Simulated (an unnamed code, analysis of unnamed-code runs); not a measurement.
## Preparing C (Fd-3m) as a host crystal

Before any defect goes in: C (Fd-3m) at rest, and how it screens a charge.

Main program and level: unnamed code; plane-wave PAW DFT, LDA; relaxation of the host's cell and atoms, in the first sound run; inputs show where later runs differ.

### 1. Set-up

Symmetry: Fd-3m, No. 227, cubic system. Conventional cell: a = 3.554 Å, b = 3.554 Å, c = 3.554 Å, α = 90.00°, β = 90.00°, γ = 90.00°. Nearest to C lie 4 C at 1.54 Å.

As a file:

```cif
data_structure
_symmetry_space_group_name_H-M 'P 1'
_symmetry_Int_Tables_number 1
_cell_length_a 2.5129
_cell_length_b 2.5129
_cell_length_c 2.5129
_cell_angle_alpha 60.000
_cell_angle_beta 60.000
_cell_angle_gamma 60.000
_cell_volume 11.22
loop_
_atom_site_label
_atom_site_type_symbol
_atom_site_fract_x
_atom_site_fract_y
_atom_site_fract_z
_atom_site_occupancy
C1 C 0.00000 0.00000 0.00000 1
C2 C 0.25000 0.25000 0.25000 1
```

### 2. Host cell relaxation

Lattice and positions are set free, within the symmetry that the program keeps.

Input file cell/input.yaml:

```yaml
crystal:
  lattice:
    - [0.0, 1.7769015, 1.7769015]
    - [1.7769015, 0.0, 1.7769015]
    - [1.7769015, 1.7769015, 0.0]
  atoms:
    - { symbol: C, position: [0.0, 0.0, 0.0] }
    - { symbol: C, position: [0.25, 0.25, 0.25] }
basis:
  ecutwfc: 420
  xc_grid: 2
hamiltonian:
  xc: lda
kpoints:
  mp_grid: { grid: [13, 13, 13] }
scf:
  occupations: { method: fixed }
  max_iter: 100
relax:
  f_tol: 0.005
  max_steps: 60
  cell: {}
output:
  forces: true
  stress: true
checkpoint:
  write: "../cell.run"
  compress: false
  write_wavefunctions: false
  write_every: 100000
```

Command:

```bash
dft run input.yaml --threads 12 --pin off --max-ram 56524MiB --backend cuda --events-out ev --progress --plain --runs-dir out
```

Numbers of over 12 decimals in the logs are rounded to 6 here.

Log:

```text
Engine: dft, aarch64-unknown-linux-gnu
[...]
Pseudopotential: C, paw, valence charge 4, recommended cutoff 420 eV (normal), C.paw
Functional definition: SPW92
[...]
Crystal: 2 atoms, lattice volume = 11.221 Å³
Basis set: ecut = 420 eV, 229 PW (Γ), exchange–correlation on 36×36×36 points (8 copies of the dense FFT grid, shifted against one another)
Bands: 8, of which v1, the nominal top of the filled ones, is band 4 counted from 1 (3 counted from 0)
[...]
Space group: Fd-3m (ITA 227), of the structure as read, at distance tolerance 2.2e-5 Å
k-points: 84 of 2197
[...]
Functional: x = slater, c = lda
SCF iter   1: F=—  HF=-485.980163 eV  |F-HF|=—  |Δ(HF+E_count)|=         —  Δρ=7.24e-3  dr2=2.06e-3  ethr=1.77e-3  ⟨swp⟩=4.1  Hψ=3972  notcnv=0  defer=131
[...]
SCF 7 converged in 3 iterations: F = -485.985234 eV  dr2 = 4.76e-13
relax step   7: F+E_penalty+E_count = -485.98523379 eV  Δ(F+E_penalty+E_count) = -1.059e-10 eV  max|allowed force component| = 2.405e-16 eV/Å  Δτ_max = 0.0000 Å  P = -0.004 GPa  Ω = 11.013 Å³  stress  [...]
basis re-selected at this cell: Δ(F+E_penalty+E_count) = -1.059e-10 eV, ΔP = -0.002 GPa vs the last step (what re-selecting the basis moved, of the pressure what is left beyond the Pulay correction th [...]
SCF converged after 3 iterations
Free energy (F): -485.985234 eV
[...]
Fermi energy:    13.603058 eV
--- Per-component energies (eV) ---
[...]
--- Forces (eV/Å), atoms counted from 1 ---
[...]
--- Stress (GPa, compression-positive) ---
       -0.004267      -0.000000      -0.000000
       -0.000000      -0.004267      -0.000000
       -0.000000      -0.000000      -0.004267
  P = ⅓ Tr σ = -0.0043 GPa (-0.043 kbar)
--- Band table (eV; the first three rows and the last of 84) ---
[...]
--- Relaxed structure (5 steps of the walk, 5 accepted, 2 SCFs on fresh bases) ---
[...]
```

Run time: 2.6 s. Hardware: 1 × NVIDIA GB200 with 12 threads of Arm Neoverse V2, shared host; peak memory 0.98 GiB; 4 s of CPU time.

Relaxation path:

```tsv
step	energy less that of the first step (eV)	largest force component (eV/Å)	pressure (GPa)	volume (Å³)
1	0.0000	0.0000	-8.44	11.22
2	-0.0057	0.0000	-3.26	11.09
3	-0.0071	0.0000	0.07	11.02
4	-0.0071	0.0000	0.00	11.02
5	-0.0055	0.0000	-0.23	11.02
6	-0.0056	0.0000	0.00	11.01
7*	-0.0056	0.0000	0.00	11.01
```

Relaxation steps marked * repeat the geometry before them on a plane-wave basis chosen anew for their cell, so energy and pressure can jump there. The log counts 2 steps on a newly chosen plane-wave basis, not all of them marked here; energy and pressure can jump at such steps.

```tsv
conventional cell, symmetrised	before	after	change
a (Å)	3.554	3.532	-0.6 %
b (Å)	3.554	3.532	-0.6 %
c (Å)	3.554	3.532	-0.6 %
volume (Å³/atom)	5.61	5.51	-1.9 %
```

Final coordinates:

```xyz
2
Lattice="0.0000 1.7659 1.7659 1.7659 0.0000 1.7659 1.7659 1.7659 0.0000" Properties=species:S:1:pos:R:3 pbc="T T T"
C     0.0000    0.0000    0.0000
C     0.8829    0.8829    0.8829
```

This step gave:

```yaml
pressure: -0.004267 GPa
```

The relaxation ends with a pressure of 0.00 GPa.

### 3. Dielectric tensors of the host

The response to a uniform electric field gives the electronic dielectric tensor.

This step: plane-wave PAW DFPT, PBEsol; dielectric tensors, Born charges and zone-centre modes of the host (unnamed code).

Input file eps/input.yaml:

```yaml
crystal:
  lattice:
    - [0.0, 1.7658646829, 1.7658646829]
    - [1.7658646829, 0.0, 1.7658646829]
    - [1.7658646829, 1.7658646829, 0.0]
  atoms:
    - { symbol: C, position: [0.0, 0.0, 0.0] }
    - { symbol: C, position: [0.25, 0.25, 0.25] }
basis:
  ecutwfc: 420
hamiltonian:
  xc: pbesol
kpoints:
  mp_grid: { grid: [12, 12, 12] }
scf:
  occupations: { method: fixed }
  max_iter: 100
phonons:
  method: dfpt
  dielectric: true
  rigid_motions: translations
```

Log:

```text
[...]
Crystal: 2 atoms, lattice volume = 11.013 Å³
Basis set: ecut = 420 eV, 181 PW (Γ), exchange–correlation on 40×40×40 points (8 copies of the dense FFT grid, shifted against one another)
Bands: 8, of which v1, the nominal top of the filled ones, is band 4 counted from 1 (3 counted from 0)
[...]
k-points: 280 of 1728 (irreducible under 4 space group operations, time reversal used)
[...]
SCF iter   1: F=—  HF=-493.331363 eV  |F-HF|=—  |Δ(HF+E_count)|=         —  Δρ=6.42e-3  dr2=3.54e-3  ethr=1.77e-3  ⟨swp⟩=4.0  Hψ=13251  notcnv=0  defer=459
[...]
SCF iter   2: F=—  HF=-493.330426 eV  |F-HF|=—  |Δ(HF+E_count)|=   9.37e-4  Δρ=2.33e-3  dr2=4.47e-4  ethr=4.43e-5  ⟨swp⟩=2.0  Hψ=5068  notcnv=0  defer=555
[...]
SCF 1 converged in 6 iterations: F = -493.330340 eV  dr2 = 1.85e-13
[...]
Bands: 5, of which v1, the nominal top of the filled ones, is band 4 counted from 1 (3 counted from 0)
k-points: 182 of 1728 (irreducible under 12 space group operations)
[...]
SCF iter   2: F=—  HF=-493.334816 eV  |F-HF|=—  |Δ(HF+E_count)|=   5.54e-6  Δρ=3.70e-4  dr2=1.97e-6  ethr=1.11e-7
SCF iter   3: F=-493.334818 eV  HF=-493.334818 eV  |F-HF|=8.76e-9  |Δ(HF+E_count)|=   2.25e-6  Δρ=1.97e-5  dr2=5.95e-9  ethr=2.46e-8
SCF 1 converged in 3 iterations: F = -493.334818 eV  dr2 = 5.95e-9
[...]
SCF converged after 6 iterations
Free energy (F): -493.330340 eV
[...]
Fermi energy:    13.832256 eV
[...]
--- Band table (eV; the first three rows and the last of 280) ---
[...]
--- Phonons (Γ-DFPT): 1 representative perturbation + reference, on 280 of 1728 k-points (Σ response iterations 5) ---
  k mesh reduced under 4 symmetry operations, with k and −k counted as one. Each operation leaves every solved perturbation unchanged. A smaller set is not considered because the run solves the response to a homogeneous field
  ASR residual: 2.138e-5 → 0.000e0 eV/Å²; symmetrization residual: 3.553e-14 eV/Å²
  ASR residual per site (eV/Å²): 2.14e-5 2.14e-5
  Γ frequencies (cm⁻¹): 0.00 0.00 0.00 1330.97 1330.97 1330.97
  ε∞ (high-frequency dielectric tensor):
        5.840678     0.000000    -0.000000
        0.000000     5.840678     0.000000
       -0.000000     0.000000     5.840678
  ε⁰ (static dielectric tensor: ions relaxed, cell fixed):
        5.840678     0.000000    -0.000000
        0.000000     5.840678     0.000000
       -0.000000     0.000000     5.840678
  ε⁰ − ε∞ (ionic part):
        0.000000     0.000000     0.000000
        0.000000     0.000000    -0.000000
        0.000000    -0.000000     0.000000
  softest optical mode at Γ: 1330.97 cm⁻¹; the repairs (sum rule, projections) moved no ω² at Γ by more than (0.70 cm⁻¹)²
  Born effective charges Z* (e; rows j = field, columns β = displacement):
    site 0:
        -0.00000   -0.00000   -0.00000
        -0.00000   -0.00000    0.00000
        -0.00000   -0.00000   -0.00000
    site 1:
         0.00000    0.00000    0.00000
         0.00000    0.00000   -0.00000
         0.00000    0.00000    0.00000
  Z* charge neutrality: 5.287e-4 e pre-enforcement
  solved inside a basis spanned on kpoints, on 12×12×12 k-points, its susceptibility summed on 18×18×18: ε∞ is read to err by 1.6e-2, Z* by 4.4e-3 e (field_mesh: kpoints solves on kpoints)
  optical modes at Γ without the LO–TO term, one row a degenerate level:
      ω (cm⁻¹)  modes    IR ((D/Å)²/amu)
       1330.97      3             0.0000
  optical modes at Γ + LO–TO along q̂ = [1.0000, 0.0000, 0.0000]:
      ω (cm⁻¹)  modes    IR ((D/Å)²/amu)
       1330.97      3             0.0000
  optical modes at Γ + LO–TO along q̂ = [0.0000, 1.0000, 0.0000]:
      ω (cm⁻¹)  modes    IR ((D/Å)²/amu)
       1330.97      3             0.0000
  optical modes at Γ + LO–TO along q̂ = [0.0000, 0.0000, 1.0000]:
      ω (cm⁻¹)  modes    IR ((D/Å)²/amu)
       1330.97      3             0.0000
[...]
```

The job ended after 5.7 s (1 × NVIDIA GB200 with 12 threads; peak memory 1.5 GiB; 31 s of CPU time).

Electronic dielectric tensor:

```
5.84 0.00 0.00
0.00 5.84 0.00
0.00 0.00 5.84
```

Static dielectric tensor:

```
5.84 0.00 0.00
0.00 5.84 0.00
0.00 0.00 5.84
```

The electronic dielectric tensor is isotropic, 5.84. The static dielectric tensor is isotropic, 5.84.

### 4. Primitive cell on a dense mesh

A dense mesh gives the host's converged energy, against which the supercell's sampling is tested.

This step: plane-wave PAW DFT, LDA; single point of the host's primitive cell on a dense mesh (unnamed code).

Input file dense/input.yaml:

```yaml
crystal:
  lattice:
    - [0.0, 1.7658646829, 1.7658646829]
    - [1.7658646829, 0.0, 1.7658646829]
    - [1.7658646829, 1.7658646829, 0.0]
  atoms:
    - { symbol: C, position: [0.0, 0.0, 0.0] }
    - { symbol: C, position: [0.25, 0.25, 0.25] }
basis:
  ecutwfc: 420
  xc_grid: 2
hamiltonian:
  xc: lda
kpoints:
  mp_grid: { grid: [13, 13, 13] }
scf:
  occupations: { method: fermi_dirac, width: 0.01 }
  max_iter: 80
```

Log:

```text
[...]
Crystal: 2 atoms, lattice volume = 11.013 Å³
Basis set: ecut = 420 eV, 181 PW (Γ), exchange–correlation on 36×36×36 points (8 copies of the dense FFT grid, shifted against one another)
Bands: 8, of which v1, the nominal top of the filled ones, is band 4 counted from 1 (3 counted from 0)
[...]
k-points: 84 of 2197
[...]
SCF iter   1: F=—  HF=-485.985809 eV  |F-HF|=—  |Δ(HF+E_count)|=         —  Δρ=7.48e-3  dr2=2.28e-3  ethr=1.77e-3  ⟨swp⟩=4.6  Hψ=4510  notcnv=0
[...]
SCF iter   2: F=—  HF=-485.985368 eV  |F-HF|=—  |Δ(HF+E_count)|=   4.41e-4  Δρ=3.54e-3  dr2=5.09e-4  ethr=2.84e-5  ⟨swp⟩=1.2  Hψ=1373  notcnv=0
[...]
SCF iter   5: F=-485.985234 eV  HF=-485.985234 eV  |F-HF|=6.70e-9  |Δ(HF+E_count)|=  9.06e-10  Δρ=1.22e-5  dr2=1.21e-8  ethr=3.14e-10  ⟨swp⟩=2.0  Hψ=1008  notcnv=0
SCF iter   6: F=-485.985234 eV  HF=-485.985234 eV  |F-HF|=1.14e-9  |Δ(HF+E_count)|=   3.99e-9  Δρ=4.87e-6  dr2=2.01e-9  ethr=1.52e-10  ⟨swp⟩=1.0  Hψ=1977  notcnv=0
SCF 1 converged in 6 iterations: F = -485.985234 eV  dr2 = 2.01e-9
[...]
SCF converged after 6 iterations
Free energy (F): -485.985234 eV
[...]
Fermi energy:    15.690421 eV
[...]
```

The job ended after 1.2 s (1 × NVIDIA GB200 with 12 threads; peak memory 0.95 GiB; 1.5 s of CPU time).

The column dr2 measures how far the density is from self-consistency, as an energy; F and HF (Harris–Foulkes) agree once it is small.

### 5. Self-consistent run

This step: plane-wave PAW DFT, LDA; single point of the defect-free supercell, a test of its k-points (unnamed code).

System of this step: C (Fd-3m). The cell holds 216 atoms: 216 C. Its edges and angles: a = 10.595 Å, b = 10.595 Å, c = 10.595 Å, α = 90.0°, β = 90.0°, γ = 90.0°.

Input file pristine.sampling/input.yaml:

```yaml
crystal:
  lattice:
    - [10.5951880973, 0.0, 0.0]
    - [0.0, 10.5951880973, 0.0]
    - [0.0, 0.0, 10.5951880973]
  atoms:
    - { symbol: C, position: [0.0, 0.0, 0.0] }
    - { symbol: C, position: [0.0, 0.1666666667, 0.1666666667] }
    - { symbol: C, position: [0.1666666667, 0.0, 0.1666666667] }
    - { symbol: C, position: [0.1666666667, 0.1666666667, 0.0] }
    - { symbol: C, position: [0.0833333333, 0.0833333333, 0.0833333333] }
    - { symbol: C, position: [0.0833333333, 0.25, 0.25] }
    - { symbol: C, position: [0.25, 0.0833333333, 0.25] }
    - { symbol: C, position: [0.25, 0.25, 0.0833333333] }
    - { symbol: C, position: [0.0, 0.0, 0.3333333333] }
    - { symbol: C, position: [0.0, 0.1666666667, 0.5] }
    - { symbol: C, position: [0.1666666667, 0.0, 0.5] }
    - { symbol: C, position: [0.1666666667, 0.1666666667, 0.3333333333] }
    - { symbol: C, position: [0.0833333333, 0.0833333333, 0.4166666667] }
    - { symbol: C, position: [0.0833333333, 0.25, 0.5833333333] }
    - { symbol: C, position: [0.25, 0.0833333333, 0.5833333333] }
    - { symbol: C, position: [0.25, 0.25, 0.4166666667] }
    - { symbol: C, position: [0.0, 0.0, 0.6666666667] }
    - { symbol: C, position: [0.0, 0.1666666667, 0.8333333333] }
    - { symbol: C, position: [0.1666666667, 0.0, 0.8333333333] }
    - { symbol: C, position: [0.1666666667, 0.1666666667, 0.6666666667] }
    - { symbol: C, position: [0.0833333333, 0.0833333333, 0.75] }
    - { symbol: C, position: [0.0833333333, 0.25, 0.9166666667] }
    - { symbol: C, position: [0.25, 0.0833333333, 0.9166666667] }
    - { symbol: C, position: [0.25, 0.25, 0.75] }
    - { symbol: C, position: [0.0, 0.3333333333, 0.0] }
    - { symbol: C, position: [0.0, 0.5, 0.1666666667] }
    - { symbol: C, position: [0.1666666667, 0.3333333333, 0.1666666667] }
    - { symbol: C, position: [0.1666666667, 0.5, 0.0] }
    - { symbol: C, position: [0.0833333333, 0.4166666667, 0.0833333333] }
    - { symbol: C, position: [0.0833333333, 0.5833333333, 0.25] }
[... 180 atom lines left out ...]
    - { symbol: C, position: [0.8333333333, 0.6666666667, 0.8333333333] }
    - { symbol: C, position: [0.8333333333, 0.8333333333, 0.6666666667] }
    - { symbol: C, position: [0.75, 0.75, 0.75] }
    - { symbol: C, position: [0.75, 0.9166666667, 0.9166666667] }
    - { symbol: C, position: [0.9166666667, 0.75, 0.9166666667] }
    - { symbol: C, position: [0.9166666667, 0.9166666667, 0.75] }
basis:
  ecutwfc: 420
  xc_grid: 2
hamiltonian:
  xc: lda
kpoints:
  mp_grid: { grid: [1, 1, 1] }
scf:
  occupations: { method: fermi_dirac, width: 0.01 }
  max_iter: 80
```

Log:

```text
[...]
Crystal: 216 atoms, lattice volume = 1189.395 Å³
Basis set: ecut = 420 eV, 23127 PW (Γ), exchange–correlation on 144×144×144 points (8 copies of the dense FFT grid, shifted against one another)
Bands: 648, of which v1, the nominal top of the filled ones, is band 432 counted from 1 (431 counted from 0)
[...]
k-points: 1
[...]
SCF iter   1: F=—  HF=-52484.623222 eV  |F-HF|=—  |Δ(HF+E_count)|=         —  Δρ=7.33e-3  dr2=2.25e-1  ethr=1.77e-3  ⟨swp⟩=5.0  Hψ=2645  notcnv=0  defer=60
[...]
SCF iter   2: F=—  HF=-52484.584128 eV  |F-HF|=—  |Δ(HF+E_count)|=   3.91e-2  Δρ=4.05e-3  dr2=7.23e-2  ethr=2.60e-5  ⟨swp⟩=2.0  Hψ=773  notcnv=0  defer=201
[...]
automatic band count: iteration 3 solves 500 bands in place of 648: the levels show a gap, and the empty bands left out lie too high to hold charge; the band table lists the bands solved (type scf.n_e [...]
[...]
SCF iter   5: F=-52484.565977 eV  HF=-52484.565977 eV  |F-HF|=4.68e-8  |Δ(HF+E_count)|=   4.84e-6  Δρ=1.53e-5  dr2=7.16e-7  ethr=2.05e-9  ⟨swp⟩=3.0  Hψ=876  notcnv=0  defer=62
SCF iter   6: F=-52484.565978 eV  HF=-52484.565978 eV  |F-HF|=7.86e-10  |Δ(HF+E_count)|=   8.08e-8  Δρ=4.83e-7  dr2=1.07e-9  ethr=8.29e-11  ⟨swp⟩=1.0  Hψ=1289  notcnv=0
SCF 1 converged in 6 iterations: F = -52484.565978 eV  dr2 = 1.07e-9
[...]
SCF converged after 6 iterations
Free energy (F): -52484.565978 eV
[...]
Fermi energy:    15.702283 eV
[...]
```

Wall time 1.7 s (1 × NVIDIA GB200 with 12 threads); peak memory 1.3 GiB.

Numbers from this step:

| Property | Result |
| --- | --- |
| energy over dense mesh | 0.008515 eV/atom |

### 6. Results

```json
{
 "primitive cell vectors, lengths": "2.497, 2.497, 2.497 Å",
 "electronic dielectric constant": "5.84",
 "static dielectric constant": "5.84",
 "gap on the k-mesh of the response run (PBEsol)": "4.11 eV",
 "energy an atom at the zone centre alone less that on the dense mesh": "0.009 eV"
}
```

What this shows: Step 2: The cell shrank by 1.9 % in volume. The k-mesh can miss the band edges, so this gap is an upper bound at this level. All at zero temperature.

[Logs are printed without paths, hosts, clocks, repeated set-up lines and the standing remarks that a program may print on its own settings, such as how far it seeks lower states.]

[Hosts, paths, dates, database ids (printed as entryN), source tags and the programs' standing remarks are cut or masked in the printed files.]

[Runs of the host that timed out are not shown.]

[For some hosts the program warned that the k-mesh of the response run may be too coarse for force constants and the static dielectric constant; such warnings are not always shown.]
